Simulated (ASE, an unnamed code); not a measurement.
# Ta2H10C4Cl8O3 (P2_1/c) (108 atoms): cost and accuracy of settings, part 2 of 2

One fixed geometry of Ta2H10C4Cl8O3 (P2_1/c) (108 atoms) is solved on a ladder of settings. A setting counts as converged where the r.m.s. difference of forces stays under 1 % of the r.m.s. force.

unnamed code; Kohn-Sham DFT, PBE+D4, PAW (set soft_2), plane waves.

The cell: 8 Ta, 40 H, 16 C, 32 Cl and 12 O. No spin–orbit coupling is included.

So far. Step 6 (Support functions low): Forces differ from the reference by 4.7 meV/Å r.m.s., 0.72 % of their size, within a tolerance of 1 %; the energy by -2.7 meV/atom. It took 80 s and 11 cycles; the reference's time can't be set against it, since the two runs asked for unlike analyses. Step 7 (Cutoff 350 eV): Forces differ from the reference by 18 meV/Å r.m.s., 2.7 % of their size, over a tolerance of 1 %; the energy by +18 meV/atom and the pressure by +0.065 GPa.

## Step 9: The reference in detail

The comparisons rest on this run, so its electronic structure is set out here.

Neighbours are counted within 1.34 Å (H-C), 3.18 Å (Cl-Ta), 1.85 Å (C-C), 1.73 Å (C-O), 2.76 Å (O-Ta).

Length of the force by element and coordination:

```
element  coordination  atoms  mean length of the force (eV/Å)  spread   least  most
      C           all     16                             1.86   0.713   0.729  3.53
     Cl           all     32                            0.372   0.338  0.0239  1.35
      H           all     40                            0.795   0.506   0.109  2.20
      O           all     12                             1.20   0.499   0.543  2.27
      O             2      4                             1.09   0.440   0.626  1.68
      O             3      8                             1.25   0.518   0.543  2.27
     Ta           all      8                             1.22   0.354   0.555  1.72
```

Löwdin charges by element and coordination (they lack the spilled electrons, 0.034 e an atom on average):

```
element  coordination  atoms  mean charge (e)  spread   least     most
      C           all     16           -0.157  0.0886  -0.251  -0.0602
     Cl           all     32           -0.274  0.0429  -0.339   -0.174
      H           all     40            0.215  0.0117   0.191    0.238
      O           all     12           -0.375   0.109  -0.533   -0.276
      O             2      4           -0.528  0.0055  -0.533   -0.519
      O             3      8           -0.299  0.0142  -0.323   -0.276
     Ta           all      8             1.36  0.0826    1.26     1.45
```

States in the cell by windows of 1 eV, zero at the Fermi level; the larger projections on atomic orbitals stand beside the total:

```
from (eV)  to (eV)  total  Cl p  Ta d   C p  O p  H s
      -14      -13    0.2   0.0   0.0   0.0  0.0  0.1
      -13      -12   13.2   0.0   0.0   0.8  2.1  3.6
      -12      -11    3.1   0.0   0.0   0.4  0.5  0.8
      -11      -10    7.6   0.0   0.1   1.5  1.5  1.7
      -10       -9    0.0   0.0   0.0   0.0  0.0  0.0
       -9       -8   19.0   0.2   0.4   8.2  6.0  2.9
       -8       -7   14.3   0.2   0.7   4.9  6.3  1.5
       -7       -6   22.3   0.9   1.4   6.7  8.6  3.3
       -6       -5   29.9   6.0   3.8   7.5  7.3  4.2
       -5       -4   62.9  27.5   7.9  11.5  6.4  6.4
       -4       -3   56.4  40.5   5.9   2.9  3.9  2.0
       -3       -2   76.6  61.2   1.0   2.0  9.3  2.1
       -2       -1   38.6  34.2   0.3   0.6  2.6  0.6
       -1        1    0.0   0.0   0.0   0.0  0.0  0.0
        1        2   31.8   8.0  22.1   0.1  0.3  0.1
        2        3   15.5   1.6   9.8   0.2  2.8  0.1
        3        4    0.7   0.1   0.4   0.0  0.1  0.0
        4        5   24.2   4.0   9.7   3.3  0.6  0.8
```

Between -26 and -14 eV lie 96 more states.

The stored curve holds about 440 of the 504 electrons; the rest, give or take the few that broadening carries across the Fermi level, lie in deeper levels below its range.

The levels nearest the highest filled one (over half full), pooled over k-points and spins:

```
level less the highest filled one (eV)  occupation
                                -0.145           2
                                -0.144           2
                               -0.0659           2
                               -0.0658           2
                               -2.0e-4           2
                                     0           2
                                  2.72           0
                                  2.73           0
                                  2.73           0
                                  2.73           0
                                  2.79           0
                                  2.79           0
```

Valence density in the ab plane at fractional z = 0.146, with atoms of Ta and H and C and Cl and O within 0.2 Å of it. It is the smooth field of the valence electrons, not physical close to the nuclei.

Values in e/Å³, 13 rows by 16 columns, each cell a mean:
```
0.7 1.0 0.9 1.0 0.5 0.2 0.3 0.4 0.6 0.7 0.6 0.3 0.1 0.0 0.0 0.2
0.1 0.3 0.4 0.5 0.6 1.6 2.8 2.8 1.6 0.5 0.5 0.7 0.5 0.2 0.1 0.1
0.1 0.3 0.8 1.2 1.2 1.0 0.3 0.1 0.1 0.2 0.4 0.6 0.5 0.2 0.1 0.0
0.1 0.0 0.0 0.0 0.0 0.0 0.1 0.0 0.0 0.0 0.0 0.1 0.3 0.5 0.6 0.3
0.1 0.0 0.0 0.0 0.0 0.1 0.1 0.2 0.3 0.3 0.2 0.2 0.3 0.4 0.4 0.2
0.0 0.0 0.0 0.1 0.3 0.3 0.2 0.1 0.1 0.2 0.8 2.7 3.3 1.5 0.5 0.2
0.1 0.0 0.0 0.1 0.1 0.1 0.0 0.0 0.0 0.0 0.2 0.3 0.4 0.5 0.6 0.5
0.0 0.0 0.0 0.0 0.1 0.1 0.3 1.1 1.6 0.7 0.2 0.0 0.0 0.0 0.0 0.0
0.0 0.0 0.1 0.1 0.0 0.1 0.2 1.0 1.5 0.7 0.2 0.1 0.1 0.1 0.1 0.0
0.0 0.0 0.0 0.1 0.1 0.1 0.1 0.1 0.1 0.0 0.1 0.2 0.3 0.2 0.1 0.0
0.2 0.4 0.3 0.3 0.3 0.5 0.9 0.8 0.3 0.1 0.0 0.0 0.0 0.0 0.0 0.0
0.3 0.8 1.3 1.4 0.9 0.4 0.1 0.0 0.1 0.2 0.5 0.6 0.4 0.2 0.1 0.1
0.2 0.6 0.4 0.3 0.2 0.2 0.1 0.0 0.0 0.1 0.1 0.1 0.1 0.0 0.0 0.0
```
Columns run along a (6.6 Å), rows up along b (26.0 Å). Atoms in or near the plane, at fractional coordinates: Ta at (0.44, 0.89), H at (0.94, 0.52), H at (0.07, 0.06), H at (0.06, 0.15), C at (0.21, 0.13), Cl at (0.12, 0.94), Cl at (0.23, 0.82), O at (0.50, 0.38), O at (0.75, 0.58).

Electrostatic potential energy in the ab plane at fractional z = 0.146, with atoms of Ta and H and C and Cl and O within 0.2 Å of it. With pseudopotentials it is smooth inside the atoms' cores, unlike the true potential.

Ten even steps from '_' (-38 eV) to '@' (9 eV), each cell a mean:
```
%%**++**%%@@@@@@@@%%****%%@@@@@@@@@@
++______==##**++++**##%%@@@@@@@@@@@@
@@@@%%%%##==________++%%%%@@@@@@@@@@
@@@@%%**++++**++**##%%**--::++%%@@@@
@@@@**..__..++@@@@@@@@@@%%%%%%@@@@@@
@@@@@@@@%%@@@@@@@@@@@@@@@@@@@@@@@@@@
@@@@@@@@@@@@@@@@@@@@@@@@@@@@@@%%%%@@
@@@@@@@@@@@@@@@@@@%%%%%%@@%%##++++##
@@@@@@@@@@@@@@@@%%########%%@@@@@@@@
@@@@@@@@@@%%%%@@@@%%%%%%==::==##@@@@
@@@@@@@@@@@@@@@@@@@@@@%%**----**%%@@
%%@@@@@@@@@@@@@@@@@@@@@@%%##****++==
@@@@@@@@@@@@@@@@@@@@@@@@@@@@@@@@@@@@
@@@@@@@@@@@@@@@@@@@@@@@@@@@@@@@@@@@@
@@@@@@@@@@@@@@##::..--%%@@@@@@@@@@@@
@@@@@@@@@@@@@@@@##**##@@@@@@@@@@@@@@
@@@@@@@@@@@@@@@@@@@@@@@@@@%%%%%%@@@@
@@@@@@@@@@@@@@@@@@@@@@@@@@@@@@@@@@@@
@@@@@@@@@@%%##++**%%@@@@@@@@@@@@@@@@
@@%%@@@@%%%%##**##@@@@@@@@@@@@@@@@@@
**----....==%%@@@@@@@@@@@@@@@@@@@@@@
@@%%**==++##@@@@@@@@@@##****%%@@@@@@
##--++####%%%%@@@@@@@@@@@@@@@@@@@@@@
@@@@@@@@@@@@@@@@@@@@@@@@@@@@@@@@@@@@
```
Columns run along a (6.6 Å; values clipped at the 3rd and 97th percentile), rows up along b (26.0 Å). Atoms in or near the plane, at fractional coordinates: Ta at (0.44, 0.89), H at (0.94, 0.52), H at (0.07, 0.06), H at (0.06, 0.15), C at (0.21, 0.13), Cl at (0.12, 0.94), Cl at (0.23, 0.82), O at (0.50, 0.38), O at (0.75, 0.58).

Mean Löwdin charges: C -0.16, Cl -0.27, H +0.22, O -0.38, Ta +1.36 e (they miss 0.74 % of the electrons, so they add up to more than the cell's charge). The largest share in the top eV of filled states is Cl p (87 % of the projected weight), and in the lowest eV of empty states Ta d (72 % of the projected weight).

## Step 10: Distances and neighbours

Bonds and neighbours are counted at the geometry of the runs.

Density 2.98 g/cm³, 15.53 Å³ an atom.

Pair distribution functions g(r), in bins of 0.2 Å:

```
r (Å)  total   H-H  H-Cl    H-C   H-O  H-Ta  Cl-Cl
 1.00   2.81  0.00  0.00  25.60  0.00  0.00   0.00
 1.20   1.07  0.00  0.00   9.80  0.00  0.00   0.00
 1.40   0.97  0.00  0.00   0.00  0.00  0.00   0.00
 1.60   0.10  0.00  0.00   0.00  0.00  0.00   0.00
 1.80   1.31  8.50  0.00   0.00  0.00  0.00   0.00
 2.00   0.65  0.00  0.00   0.48  5.85  0.00   0.00
 2.20   1.42  0.83  0.00   3.21  6.75  0.00   0.00
 2.40   1.06  1.89  0.00   0.00  0.00  0.00   0.00
 2.60   0.87  1.37  0.31   3.19  2.38  0.00   0.00
 2.80   0.69  0.84  1.82   1.49  0.00  0.00   0.00
 3.00   1.34  0.93  2.88   0.47  0.00  0.00   0.00
 3.20   0.98  0.59  1.96   0.10  0.26  0.81   0.98
 3.40   1.23  0.30  1.00   0.65  1.10  2.29   4.57
 3.60   0.96  0.53  0.53   0.00  0.53  1.75   1.36
 3.80   0.75  0.87  0.65   0.64  0.39  1.13   1.54
 4.00   1.14  0.87  1.29   1.62  0.17  2.82   1.29
 4.20   0.75  0.62  1.18   0.12  0.64  2.03   1.10
 4.40   0.82  0.39  1.29   0.48  1.02  1.40   0.00
 4.60   1.19  1.43  0.89   1.14  1.84  0.81   1.14
 4.80   0.83  0.51  1.29   0.36  0.58  0.54   0.86
 5.00   0.93  0.50  1.06   0.33  0.95  1.41   0.78
 5.20   0.71  0.52  0.95   0.43  1.39  0.84   0.44
 5.40   0.80  1.31  0.79   0.33  1.10  0.93   0.91
 5.60   0.92  1.19  1.06   0.39  1.16  1.25   0.66
 5.80   0.95  0.70  0.93   2.00  0.78  0.74   0.55
 6.00   1.04  0.47  1.30   1.69  1.16  0.98   0.72
 6.20   1.08  1.35  1.11   1.25  0.83  0.87   0.89
 6.40   0.99  0.90  0.89   1.22  0.89  1.11   0.89
```

Bonds by pair of elements; cutoffs follow the first minimum of g(r), held within bounds set by covalent radii, and pairs that aren't listed don't count as bonded:

```
pair A-B  cutoff (Å)  bonds  mean length (Å)  spread (Å)  shortest (Å)  B about A  A about B
     H-C        1.34     40             1.09       0.026          1.04          1        2.5
   Cl-Ta        3.18     32             2.33       0.038          2.27          1          4
     C-C        1.85      4             1.46       0.012          1.45        0.5        0.5
     C-O        1.73     16             1.47       0.031          1.41          1       1.33
    O-Ta        2.76     16             2.06       0.172          1.77       1.33          2
```

How many atoms have how many bonded neighbours:

```
element  mean   1  2  3   4  6
      C     4   0  0  0  16  0
     Cl     1  32  0  0   0  0
      H     1  40  0  0   0  0
      O  2.67   0  4  8   0  0
     Ta     6   0  0  0   0  8
```

Rings of the network by King's shortest-path rule, up to 12 atoms, one path for each pair of neighbours; H, halogens, alkali and alkaline-earth atoms are left out, and the last column divides by all other atoms, bonded or not:

```
ring size (atoms)  rings  per network atom
                5      4             0.111
```

By these cutoffs all C atoms have 4, all Cl atoms have 1, all H atoms have 1 and 67 % of O atoms have 3 bonded neighbours. All rings counted have 5 atoms.

The surroundings of O99, whose charge lies farthest from its element's mean, nearest first, numbered as they follow in the input and with coordinates relative to it.

```
atom      x      y      z  distance (Å)  bonds  Löwdin charge (e)     Fx     Fy  Fz (eV/Å)
 O99   0.00   0.00   0.00          0.00      2              -0.53  -0.35  -0.29       0.54
 Ta7   0.61   0.60  -1.58          1.80      6               1.45   0.17   1.08       0.20
 Ta3  -0.49  -0.23   1.96          2.03      6               1.28   0.44  -0.85      -0.24
 H15  -1.19  -2.01  -1.19          2.62      1               0.24  -0.21   0.48       1.68
O103  -0.43  -0.86  -2.76          2.92      3              -0.28  -0.13  -0.77       0.58
Cl79   0.76   1.68   2.36          2.99      1              -0.26   0.26   0.40       0.10
Cl83  -2.38   1.02   1.60          3.04      1              -0.23  -0.55   0.30      -0.12
Cl75   1.51  -1.52   2.18          3.05      1              -0.33   0.03   0.02      -0.06
Cl87   2.44  -0.83  -1.68          3.08      1              -0.30   0.22  -0.30      -0.08
Cl91  -1.27   1.99  -2.01          3.10      1              -0.32   0.08  -0.07       0.05
Cl67  -1.61  -2.25   1.40          3.10      1              -0.31   0.02   0.14      -0.04
Cl95   1.92   2.35  -0.86          3.15      1              -0.20  -0.12  -0.08      -0.04
 C51  -0.84  -2.17  -2.16          3.18      4              -0.24  -0.46   0.12      -2.44
```

The column of bonds counts only the pairs H-C within 1.34 Å, Cl-Ta within 3.18 Å, C-C within 1.85 Å, C-O within 1.73 Å, O-Ta within 2.76 Å; other neighbours, such as metal atoms beside each other in a compound, aren't counted, and periodic images can show an atom twice.

## Step 11: What came out

- free energy per atom: -1162.3302 eV/atom
- density: 2.977 g/cm³
- pressure: 1.912 GPa
- r.m.s. force component: 0.6581 eV/Å
- gap (highest filled to lowest empty level): 2.724 eV
- wall time of the 6 DFT runs: 6.2 min

In words: Tightening the reference moves its forces by 0.58 % with a cutoff of 500 eV, within the tolerance. No finished run tests a denser k-mesh on its own, so convergence there is open. Of the other numerical variants, support functions medium (0.70 %) and support functions low (0.72 %) stay within 1 % of the reference; cutoff 350 eV (2.7 %) and Γ point alone (8.5 %) lie over 1 %. At 108 atoms the fastest of the runs at a preset level, support functions low, takes roughly 1.4 times the time of plane waves (whose run also made extra analyses, so the like-for-like ratio is larger), in 11 SCF cycles against 11. Differences between support functions and plane waves include what basis error the plane-wave run still has.

Between filled and empty levels lie 2.72 eV on the run's k-points; the mesh holds the band edges only if they fold onto it, so the gap at this level can be narrower or closed. With the cutoffs above, all C atoms have 4, all Cl atoms have 1, all H atoms have 1 and 67 % of O atoms have 3 bonded neighbours.

What to keep in mind: The geometry starts from published positions, was displaced at random and isn't relaxed at this level: its force components are 0.66 eV/Å r.m.s. The pressure of 1.9 GPa belongs to a cell and atoms that aren't relaxed at this level.

Wall times in the study that this comes from, which may hold more runs than are used here (Ta2H10C4Cl8O3, 108 atoms), on shared hosts:

| program | run | level | k-mesh | cutoff | hardware | wall time |
| --- | --- | --- | --- | --- | --- | --- |
| ASE | building the cell | – | – | – | 1 thread of Intel Xeon at 2.80GHz (Skylake/Cascade Lake) | 1.3 s |
| unnamed code | SCF and DOS | PBE+D4 | 2×1×2 | 420 eV | 4 threads of Intel Xeon 6975P-C (Granite Rapids) | 56 s |
| unnamed code | SCF and DOS (altered settings) | PBE+D4 | 1×1×1 | 420 eV | 4 threads of Intel Xeon 6975P-C (Granite Rapids) | 13 s |
| unnamed code | SCF | PBE+D4, medium-accuracy support functions | 2×1×2 | 464 eV | 4 threads of Intel Xeon 6975P-C (Granite Rapids) | 2 min |
| unnamed code | SCF and DOS | PBE+D4 | 2×1×2 | 500 eV | 4 threads of Intel Xeon 6975P-C (Granite Rapids) | 66 s |
| unnamed code | SCF | PBE+D4, low-accuracy support functions | 2×1×2 | 420 eV | 4 threads of Intel Xeon 6975P-C (Granite Rapids) | 80 s |
| unnamed code | SCF and DOS | PBE+D4 | 2×1×2 | 350 eV | 4 threads of Intel Xeon 6975P-C (Granite Rapids) | 38 s |

[Logs are printed without paths, hosts, clocks, repeated set-up lines and the standing remarks that a program may print on its own settings, such as how far it seeks lower states.]

[Hosts, paths, dates, database ids (printed as entryN), source tags and the programs' standing remarks are cut or masked in the printed files.]
